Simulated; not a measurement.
# The hydrogen on a lattice site H_S in MgS (Fm-3m) at charge +1, part 2 of 2

Wanted: the geometry of H_S at charge +1 in MgS (Fm-3m), and the states that it brings. We take a cell of 54 host atoms with 1 S taken out and 1 H put in.

Plane-wave PAW DFT, PBEsol; relaxation and single points of a defect supercell at fixed charge in a uniform background.

So far: Starting point; Relaxation, PBEsol.

**3. Levels and charges at this geometry**

Level of this step: plane-wave PAW DFT, PBEsol; single point of a charged defect supercell on the structure relaxed with PBEsol.

The relaxed structure is kept and the sampling changed to a 2×2×2 shifted mesh. This run also reports how far each state near the gap is spread.

The sampling is now a 2×2×2 shifted mesh.

Input file qp1.point/input.yaml:

```yaml
crystal:
  checkpoint: "../qp1.relax.run"
  host: checkpoint
total_charge: 1
basis:
  ecutwfc: 420
  xc_grid: 2
hamiltonian:
  xc: pbesol
kpoints:
  mp_grid: { grid: [2, 2, 2], shift: [0.5, 0.5, 0.5] }
scf:
  occupations: { method: fermi_dirac, width: 0.01 }
  max_iter: 100
output:
  forces: true
  eigenvalues: true
  charged_corrections:
    epsilon: 5.53
    static_epsilon: 14.81
    defect_position: [0.5, 0.5, 0.5]
  eigenstates: { localisation: true }
  populations: true
  band_densities: [{ bands: [v1, v1] }, { bands: [c1, c1] }]
  write_density: true
  write_potential: true
  volumetric_format: npy
checkpoint:
  read: "../qp1.relax.run"
  write: "../qp1.point.run"
  compress: false
  write_wavefunctions: false
  write_every: 100000
```

Launch:

```sh
$ dft run input.yaml --threads 4 --pin off --max-ram 7536MiB --backend cpu --events-out ev --progress --plain --runs-dir out
```

Numbers of over 12 decimals in the logs are rounded to 6 here.

The program printed:

```text
[...]
crystal.checkpoint: the structure is that of <dir>, a `relax` run, at its step 5: its result, under pbesol at a charge of 1 e; 54 atoms read, 0 with a starting moment; crystal.structure_sha256 for this input is
[...]
Crystal: 54 atoms, lattice volume = 939.229 Å³
Basis set: ecut = 420 eV, 18197 PW (Γ), exchange–correlation on 150×150×150 points (8 copies of the dense FFT grid, shifted against one another)
Bands: 267, of which v1, the nominal top of the filled ones, is band 213 counted from 1 (212 counted from 0)
Symmetry: 1 space group operations
[...]
k-points: 4 of 8 (time reversal used)
[...]
SCF iter   6: F=-74733.359766 eV  HF=-74733.359766 eV  |F-HF|=9.69e-9  |Δ(HF+E_count)|=   2.56e-7  Δρ=2.31e-6  dr2=5.64e-8  ethr=2.35e-11  ⟨swp⟩=17.2  Hψ=8737  notcnv=0
SCF 1 converged in 6 iterations: F = -74733.359766 eV  dr2 = 5.64e-8
[...]
SCF converged after 6 iterations
Free energy (F): -74733.359766 eV
[...]
Internal energy: -74733.359766 eV  (E = F + TS)
E sigma→0 (E₀):  -74733.359766 eV
Fermi energy:    7.782499 eV
[...]
--- Forces (eV/Å), atoms counted from 1 ---
  atom   1  Mg     0.00813882     0.00177442    -0.00567695
  atom   2  S     -0.00358277    -0.00305796     0.00077298
  [... 7 atoms left out ...]
  atom  10  S     -0.00448512    -0.00118691    -0.00129517
  [... 15 atoms left out ...]
  atom  26  S      0.00186598    -0.00635625    -0.00408272
  [... 1 atom left out ...]
  atom  28  H      0.00192363     0.00338929     0.00301154
  atom  29  Mg     0.01012638     0.01699262     0.01186571
  [... 2 atoms left out ...]
  atom  32  S     -0.00352390     0.00502487    -0.00493339
  atom  33  Mg     0.00161763     0.01183572     0.01516007
  [... 1 atom left out ...]
  atom  35  Mg    -0.00748751    -0.00342827    -0.01207467
  [... 9 atoms left out ...]
  atom  45  Mg     0.02545714     0.01114721     0.01140658
  [... 1 atom left out ...]
  atom  47  Mg    -0.01273526    -0.02262238    -0.00995734
  [... 3 atoms left out ...]
  atom  51  Mg    -0.01425464    -0.01721268    -0.02671602
  [... 3 atoms left out ...]
  max |Σ_I F_I| component: 2.56e-6 eV/Å
--- Charged-cell corrections in eV (Makov–Payne, q = +1.000 e, ε = 5.530 of the electrons, 14.810 with the ions) ---
[...]
E_corr1          = +0.383983  (monopole, q²α_M/2εL)
  F Makov-Payne    = n/a  (the rows are of the electrons' constant alone; dft place-levels tells what screens the charge)
[...]
--- Band table (eV) ---
[...]
[... further k-points left out ...]
--- Löwdin populations: 54 sites ---
  site symbol       q [e]
     0     Mg      8.5534
     1      S      7.2754
  [... 7 atoms left out ...]
     9      S      7.2707
  [... 15 atoms left out ...]
    25      S      7.2709
  [... 1 atom left out ...]
    27      H      1.6225
    28     Mg      8.5705
  [... 2 atoms left out ...]
    31      S      7.2704
    32     Mg      8.5706
  [... 1 atom left out ...]
    34     Mg      8.5707
  [... 9 atoms left out ...]
    44     Mg      8.5709
  [... 1 atom left out ...]
    46     Mg      8.5711
  [... 3 atoms left out ...]
    50     Mg      8.5710
  [... 3 atoms left out ...]
  spilling = 0.009570 (of n_electrons = 426.000000)
--- Band densities, each state counted as filled ---
  window                                       electrons  max residual (eV)  cut levels
  bands: [v1, v1]                               2.000000             1.8e-9           0
  bands: [c1, c1]                               2.000000             4.0e-4           0
```

Elapsed: 69 s, on 4 threads of Arm Neoverse V2, shared host; peak memory 4.3 GiB.

Under PBEsol at a 2×2×2 shifted mesh the largest force component on this structure is 0.03 eV/Å.

States next to the filling edge at the first k-point, on the run's own zero (eigenstates.tsv). The participation number counts the atoms that a state is spread over, of 54; bands count from 0.

| spin | band | energy (eV) | occupation | participation | largest share on | share |
| --- | --- | --- | --- | --- | --- | --- |
| both | 207 | 5.792 | 2.00 | 22.6 | S20 | 0.09 |
| both | 208 | 5.827 | 2.00 | 28.8 | S24 | 0.05 |
| both | 209 | 5.928 | 2.00 | 30.4 | S54 | 0.05 |
| both | 210 | 5.928 | 2.00 | 30.4 | S2 | 0.05 |
| both | 211 | 6.194 | 2.00 | 29.1 | S38 | 0.05 |
| both | 212 | 6.194 | 2.00 | 29.1 | S38 | 0.05 |
| both | 213 | 9.743 | 0.00 | 33.2 | H28 | 0.08 |
| both | 214 | 9.939 | 0.00 | 37.9 | Mg11 | 0.05 |
| both | 215 | 9.939 | 0.00 | 37.9 | Mg43 | 0.05 |
| both | 216 | 10.077 | 0.00 | 34.6 | Mg53 | 0.07 |
| both | 217 | 10.228 | 0.00 | 41.2 | Mg35 | 0.04 |

Under PBEsol at the first k-point of a 2×2×2 shifted mesh, the highest filled state is spread over 29 of 54 atoms, and the lowest empty one, 3.55 eV above it, is spread over 33 of 54 atoms.

Löwdin populations of the atoms near the centre, and their excess over far atoms of the same element, which can also hold differences between inequivalent host sites (the log counts sites from 0):

| atom | distance from the centre (Å) | electrons | excess |
| --- | --- | --- | --- |
| H28 | 0.05 | 1.622 | - |
| Mg45 | 2.64 | 8.571 | 0.013 |
| Mg51 | 2.64 | 8.571 | 0.013 |
| Mg47 | 2.65 | 8.571 | 0.013 |
| Mg33 | 2.66 | 8.571 | 0.013 |
| Mg35 | 2.67 | 8.571 | 0.013 |
| Mg29 | 2.67 | 8.570 | 0.012 |
| S26 | 3.61 | 7.271 | -0.008 |

Smooth density of the highest filled band in the ac plane at fractional y = 0.500, through the centre, with atoms of S and H within 0.45 Å of it.

Values in units of 1e-2 Å⁻³, 13 rows by 16 columns, each cell a mean:
```
0.0 0.2 0.1 0.0 0.0 0.1 0.3 0.2 0.0 0.0 0.0 0.2 0.4 0.1 0.0 0.0
0.1 0.4 0.4 0.3 0.1 0.1 0.7 0.9 0.2 0.2 0.0 0.3 1.0 0.4 0.2 0.0
0.0 0.2 0.3 0.5 0.3 0.0 0.2 0.3 0.5 0.9 0.1 0.1 0.3 0.4 1.0 0.3
0.0 0.0 0.1 0.2 0.2 0.1 0.0 0.0 0.2 0.4 0.1 0.0 0.0 0.1 0.4 0.2
0.1 0.2 0.1 0.0 0.0 0.0 0.0 0.0 0.0 0.0 0.0 0.1 0.2 0.1 0.0 0.0
0.1 0.6 0.7 0.1 0.0 0.0 0.0 0.0 0.0 0.0 0.0 0.3 0.9 0.4 0.1 0.0
0.0 0.2 0.2 0.4 0.2 0.0 0.0 0.0 0.0 0.0 0.0 0.1 0.3 0.3 0.4 0.1
0.0 0.0 0.2 0.7 0.4 0.1 0.0 0.0 0.0 0.0 0.0 0.0 0.1 0.4 0.7 0.2
0.0 0.1 0.0 0.1 0.1 0.0 0.1 0.0 0.0 0.0 0.0 0.1 0.0 0.0 0.1 0.1
0.2 0.7 0.4 0.1 0.0 0.1 0.5 0.5 0.1 0.0 0.0 0.2 0.4 0.2 0.1 0.0
0.1 0.7 0.5 0.4 0.2 0.0 0.5 0.8 0.3 0.5 0.1 0.1 0.5 0.2 0.4 0.1
0.0 0.1 0.3 0.9 0.6 0.1 0.0 0.1 0.5 0.9 0.2 0.0 0.2 0.4 0.5 0.1
0.0 0.0 0.0 0.2 0.2 0.0 0.0 0.0 0.0 0.2 0.1 0.0 0.0 0.1 0.1 0.0
```
Columns run along a (11.0 Å), rows up along c (11.0 Å). Atoms in or near the plane, at fractional coordinates: S at (0.17, 0.17), S at (0.17, 0.50), S at (0.17, 0.83), S at (0.50, 0.17), H at (0.51, 0.50), S at (0.50, 0.83), S at (0.83, 0.17), S at (0.83, 0.50), S at (0.83, 0.83).

Smooth density of the lowest empty band in the ac plane at fractional y = 0.500, through the centre, with atoms of S and H within 0.45 Å of it.

Ten steps, logarithmic in the rise over the least value, from '_' (0.04 × 1e-2 Å⁻³) to '@' (1.23 × 1e-2 Å⁻³), each cell a mean:
```
++++++==--::::--==========++****##******++======--....--====++
==++++++==--::----==========++********++++==========::::--====
--==++****++==--::::--==++##******++++====----==++++++==::----
::::--++++==++++::____::++##%%**++++--::::....--++==++++==....
::::::==++++++++==::::::::**%%######++--::::::--++++++++++--::
--------==++++++----========++**####**================++++==--
======--....----::--==++****++==================--::..--======
======--..__::--======++****####****++++========--::..--==++++
++======--..::==++++++++++**##########**++======--::::==++++++
++====**##**----++****++++++**##%%%%%%##**++==++++==--==++****
****++**##%%##====**####****##%%%%%%%%%%##++==**##**++++******
##**********##**==**########%%@@@@%%%%%%##**==**####++******##
##********++####++++##%%%%%%%%@@@@%%########++==##%%##**++****
******++==++**##++==**##%%%%%%%%####**********====**%%##++==++
++****++--::--======++**##%%%%%%##**++++++****++--::==++====++
++++++==--..::--======++**##########**++====++==--..__----====
======--::..::==============++++********++--------..__::--====
========--::----==========++++++====++++++==::--====::::----==
::--==++++++++==--------==########++----------++****++==::::--
::..--++++==++==::..::::--++****##%%**::____..==**++++++==::::
--::::==++++++++--::::----==******####==::....::++++++++++==--
====------==++++======++++++******++++====----::--==++++++====
++++==--::..--======++++**********++==========--::::--========
++++++==--..::--====++++****####****++++======----::::--====++
```
Columns run along a (11.0 Å), rows up along c (11.0 Å). Atoms in or near the plane, at fractional coordinates: S at (0.17, 0.17), S at (0.17, 0.50), S at (0.17, 0.83), S at (0.50, 0.17), H at (0.51, 0.50), S at (0.50, 0.83), S at (0.83, 0.17), S at (0.83, 0.50), S at (0.83, 0.83).

Electrostatic potential energy in the ac plane at fractional y = 0.500, through the centre, with atoms of S and H within 0.45 Å of it. With pseudopotentials it is smooth inside the atoms' cores, unlike the true potential.

Ten even steps from '0' (-30 eV) to '9' (10 eV), each cell a mean:
```
9999999999999999999999999999999
9987789999999767999999976689999
9972015899998301489999851026999
9972010489998301038999950111699
9996110179999720006999984100389
9999742379999984226999999633589
9999998899999999888999999998899
9999999999999999999999999999999
9999999999999999999999999999999
9987689999999999999999976789999
9972014899999998999999840027999
9982020389999971399999950111799
9997100179999995389999984000489
9999842479999999999999998633689
9999998899999999999999999998999
9999999999999999999999999999999
9999999999999999999999999999999
9986689999998656899999976689999
9961015899998300379999840026999
9972010499998402128999950111699
9996100179999830005999984000489
9999742479999986347999999643689
9999998899999999989999999998999
9999999999999999999999999999999
```
Columns run along a (11.0 Å; values clipped at the 3rd and 97th percentile), rows up along c (11.0 Å). Atoms in or near the plane, at fractional coordinates: S at (0.17, 0.17), S at (0.17, 0.50), S at (0.17, 0.83), S at (0.50, 0.17), H at (0.51, 0.50), S at (0.50, 0.83), S at (0.83, 0.17), S at (0.83, 0.50), S at (0.83, 0.83).

**4. A variation**

The same structure is run with another model, to see what that does to the forces and levels; the change is named below.

Input file qp1.try0/input.yaml:

```yaml
crystal:
  lattice:
    - [0.0, 7.77285385, 7.77285385]
    - [7.77285385, 0.0, 7.77285385]
    - [7.77285385, 7.77285385, 0.0]
  atoms:
    - { symbol: Mg, position: [-0.00123145, -6.621e-05, 0.00153572] }
    - { symbol: S, position: [0.1662704, 0.16596515, 0.16773526] }
[... 7 atom lines left out ...]
    - { symbol: S, position: [0.17034783, 0.49959978, 0.50140892] }
[... 5 atom lines left out ...]
    - { symbol: S, position: [0.17025395, 0.82901021, 0.50133863] }
[... 9 atom lines left out ...]
    - { symbol: S, position: [0.49967432, 0.49969793, 0.17168921] }
[... 1 atom line left out ...]
    - { symbol: H, position: [0.50547212, 0.49751125, 0.49941593] }
    - { symbol: Mg, position: [0.3283654, 0.32787879, 0.67261356] }
[... 2 atom lines left out ...]
    - { symbol: S, position: [0.4996128, 0.82927543, 0.17166173] }
    - { symbol: Mg, position: [0.32838909, 0.6709245, 0.32984192] }
[... 1 atom line left out ...]
    - { symbol: Mg, position: [0.32852341, 0.67090048, 0.67253703] }
[... 8 atom lines left out ...]
    - { symbol: S, position: [0.82977442, 0.49953871, 0.17135782] }
    - { symbol: Mg, position: [0.66986391, 0.32955745, 0.33119303] }
[... 1 atom line left out ...]
    - { symbol: Mg, position: [0.66979312, 0.32969646, 0.6710288] }
[... 3 atom lines left out ...]
    - { symbol: Mg, position: [0.67014657, 0.66944945, 0.33133559] }
[... 2 atom lines left out ...]
    - { symbol: S, position: [0.83330572, 0.83315562, 0.8348241] }
  host:
    repeats: [3, 3, 3]
    atoms:
      - { symbol: Mg, position: [0.0, 0.0, 0.0] }
      - { symbol: S, position: [0.5, 0.5, 0.5] }
total_charge: 1
basis:
  ecutwfc: 420
  xc_grid: 2
hamiltonian:
  xc: pbesol
  dispersion: d3bjatm
kpoints:
  mp_grid: { grid: [1, 1, 1], shift: [0.25, 0.25, 0.25] }
scf:
  occupations: { method: fixed }
  n_extra_bands: 16
  max_iter: 100
output:
  forces: true
  eigenvalues: true
  charged_corrections:
    epsilon: 5.53
    static_epsilon: 14.81
    defect_position: [0.5, 0.5, 0.5]
```

The program printed:

```text
[...]
Crystal: 54 atoms, lattice volume = 939.229 Å³
Basis set: ecut = 420 eV, 18197 PW (Γ), exchange–correlation on 150×150×150 points (8 copies of the dense FFT grid, shifted against one another)
Bands: 229, of which v1, the nominal top of the filled ones, is band 213 counted from 1 (212 counted from 0)
Symmetry: 1 space group operations
[...]
k-points: 1
[...]
SCF iter   1: F=—  HF=-74745.668074 eV  |F-HF|=—  |Δ(HF+E_count)|=         —  Δρ=4.98e-3  dr2=3.40e-1  ethr=1.77e-3  ⟨swp⟩=5.0  Hψ=887  notcnv=0  defer=11
[...]
SCF iter   7: F=-74745.542699 eV  HF=-74745.542699 eV  |F-HF|=1.86e-8  |Δ(HF+E_count)|=   1.79e-7  Δρ=2.32e-6  dr2=4.48e-8  ethr=2.35e-11  ⟨swp⟩=12.0  Hψ=1438  notcnv=0
SCF 1 converged in 7 iterations: F = -74745.542699 eV  dr2 = 4.48e-8
[...]
SCF converged after 7 iterations
Free energy (F): -74745.542699 eV
[...]
Internal energy: -74745.542699 eV  (E = F + TS)
E sigma→0 (E₀):  -74745.542699 eV
Fermi energy:    6.244541 eV
[...]
--- Forces (eV/Å), atoms counted from 1 ---
  atom   1  Mg     0.00795096     0.00217449    -0.00512634
  atom   2  S     -0.00282405    -0.00256725     0.00061558
  [... 7 atoms left out ...]
  atom  10  S      0.00019089    -0.00116616    -0.00180359
  [... 15 atoms left out ...]
  atom  26  S      0.00202542    -0.00785802     0.00132813
  [... 1 atom left out ...]
  atom  28  H      0.00630526    -0.00272744    -0.00276799
  atom  29  Mg    -0.00208141     0.00285593    -0.00410751
  [... 2 atoms left out ...]
  atom  32  S     -0.00378423    -0.00246256     0.00357699
  atom  33  Mg    -0.01069802    -0.00430026     0.00105183
  [... 1 atom left out ...]
  atom  35  Mg     0.00781702     0.00923027     0.00036848
  [... 9 atoms left out ...]
  atom  45  Mg    -0.00035193    -0.00259875    -0.00217133
  [... 1 atom left out ...]
  atom  47  Mg     0.00129113     0.00252771     0.00143102
  [... 3 atoms left out ...]
  atom  51  Mg    -0.00042360    -0.00563067    -0.00189427
  [... 3 atoms left out ...]
  max |Σ_I F_I| component: 3.86e-6 eV/Å
[...]
E_corr1          = +0.383983  (monopole, q²α_M/2εL)
[...]
--- Band table (eV) ---
[...]
```

Elapsed: 12 s, on 4 threads; peak memory 1.5 GiB; 46 s of CPU time.

The change under test: hamiltonian.dispersion = "d3bjatm" and scf.n_extra_bands = 16. Keys that steer the run, such as step limits, occupations and the start, can differ too, as the input shows.

With another functional, other potentials or another cell content the total energies don't compare. The largest force component is 0.013 eV/Å, against 0.011 at the end of the first run.

From the caveats of place-levels on the PBEsol run of this state at a 2×2×2 shifted mesh, each cut to its opening words:

- charge +1: it parts from the run at its places by a charge that spreads by about 3 Å along one vector (1.6 Å or more is wide), by its potential at epsilon 5.53, taken for [...]
- charge +1: its alignment with the host at atomic sites is doubtful: the cell is too small to show whether the defect's potential has decayed: take a larger one

**5. Outcome**

```
charge                                                                 : +1
total moment                                                           : none, the run has no spin polarisation
energy gained in the first finished relaxation of this state as set up : 0.60 eV, from the randomly displaced start
largest displacement from the ideal sites                              : 0.08 Å
neighbours of H28                                                      : Mg 2.61, Mg 2.61, Mg 2.62, Mg 2.69, Mg 2.69, Mg 2.70 Å
move of H28 off its site                                               : 0.05 Å
highest filled state at the first k-point                              : spread over 29 of 54 atoms
lowest empty state at the first k-point                                : 3.55 eV above it, spread over 33 of 54 atoms
```

In words: At charge +1 the cell relaxes by 0.60 eV from its start (a figure that depends in part on that start) in its first finished relaxation; after the last one (PBEsol) atoms stand up to 0.08 Å from the ideal sites; at the first k-point the highest filled state is spread over 29 of 54 atoms and the lowest empty one lies 3.55 eV above it. place-levels (PBEsol) holds charge +1 at 0 μB, and puts (+2/+1) at 0.00 eV (with band filling) and (+1/0) at 2.95 eV (no change of the lowest state) above the valence top, with a gap of 2.73 eV. The energy fell by 0.596 eV from the randomly displaced start; against the sites as typed, Mg29 ends farthest off, by 0.08 Å, once the mean shift is taken out. Against a neutral run at the same places, place-levels reads the difference in charge as wide (2.97 Å where it is widest against the cell, wide from 1.55 Å); the carrier so read can be that of either run. What this leaves open: PBEsol makes the gap too small and tends to spread out bound carriers.

[Logs are printed without paths, hosts, clocks, repeated set-up lines and the standing remarks that a program may print on its own settings, such as how far it seeks lower states.]

[Hosts, paths, dates, database ids (printed as entryN), source tags and the programs' standing remarks are cut or masked in the printed files.]

[A defect's name tells the site on which it was built; relaxed atoms can leave that site.]

[For some hosts the program warned that the k-mesh of the response run may be too coarse for force constants and the static dielectric constant; such warnings are not shown here.]
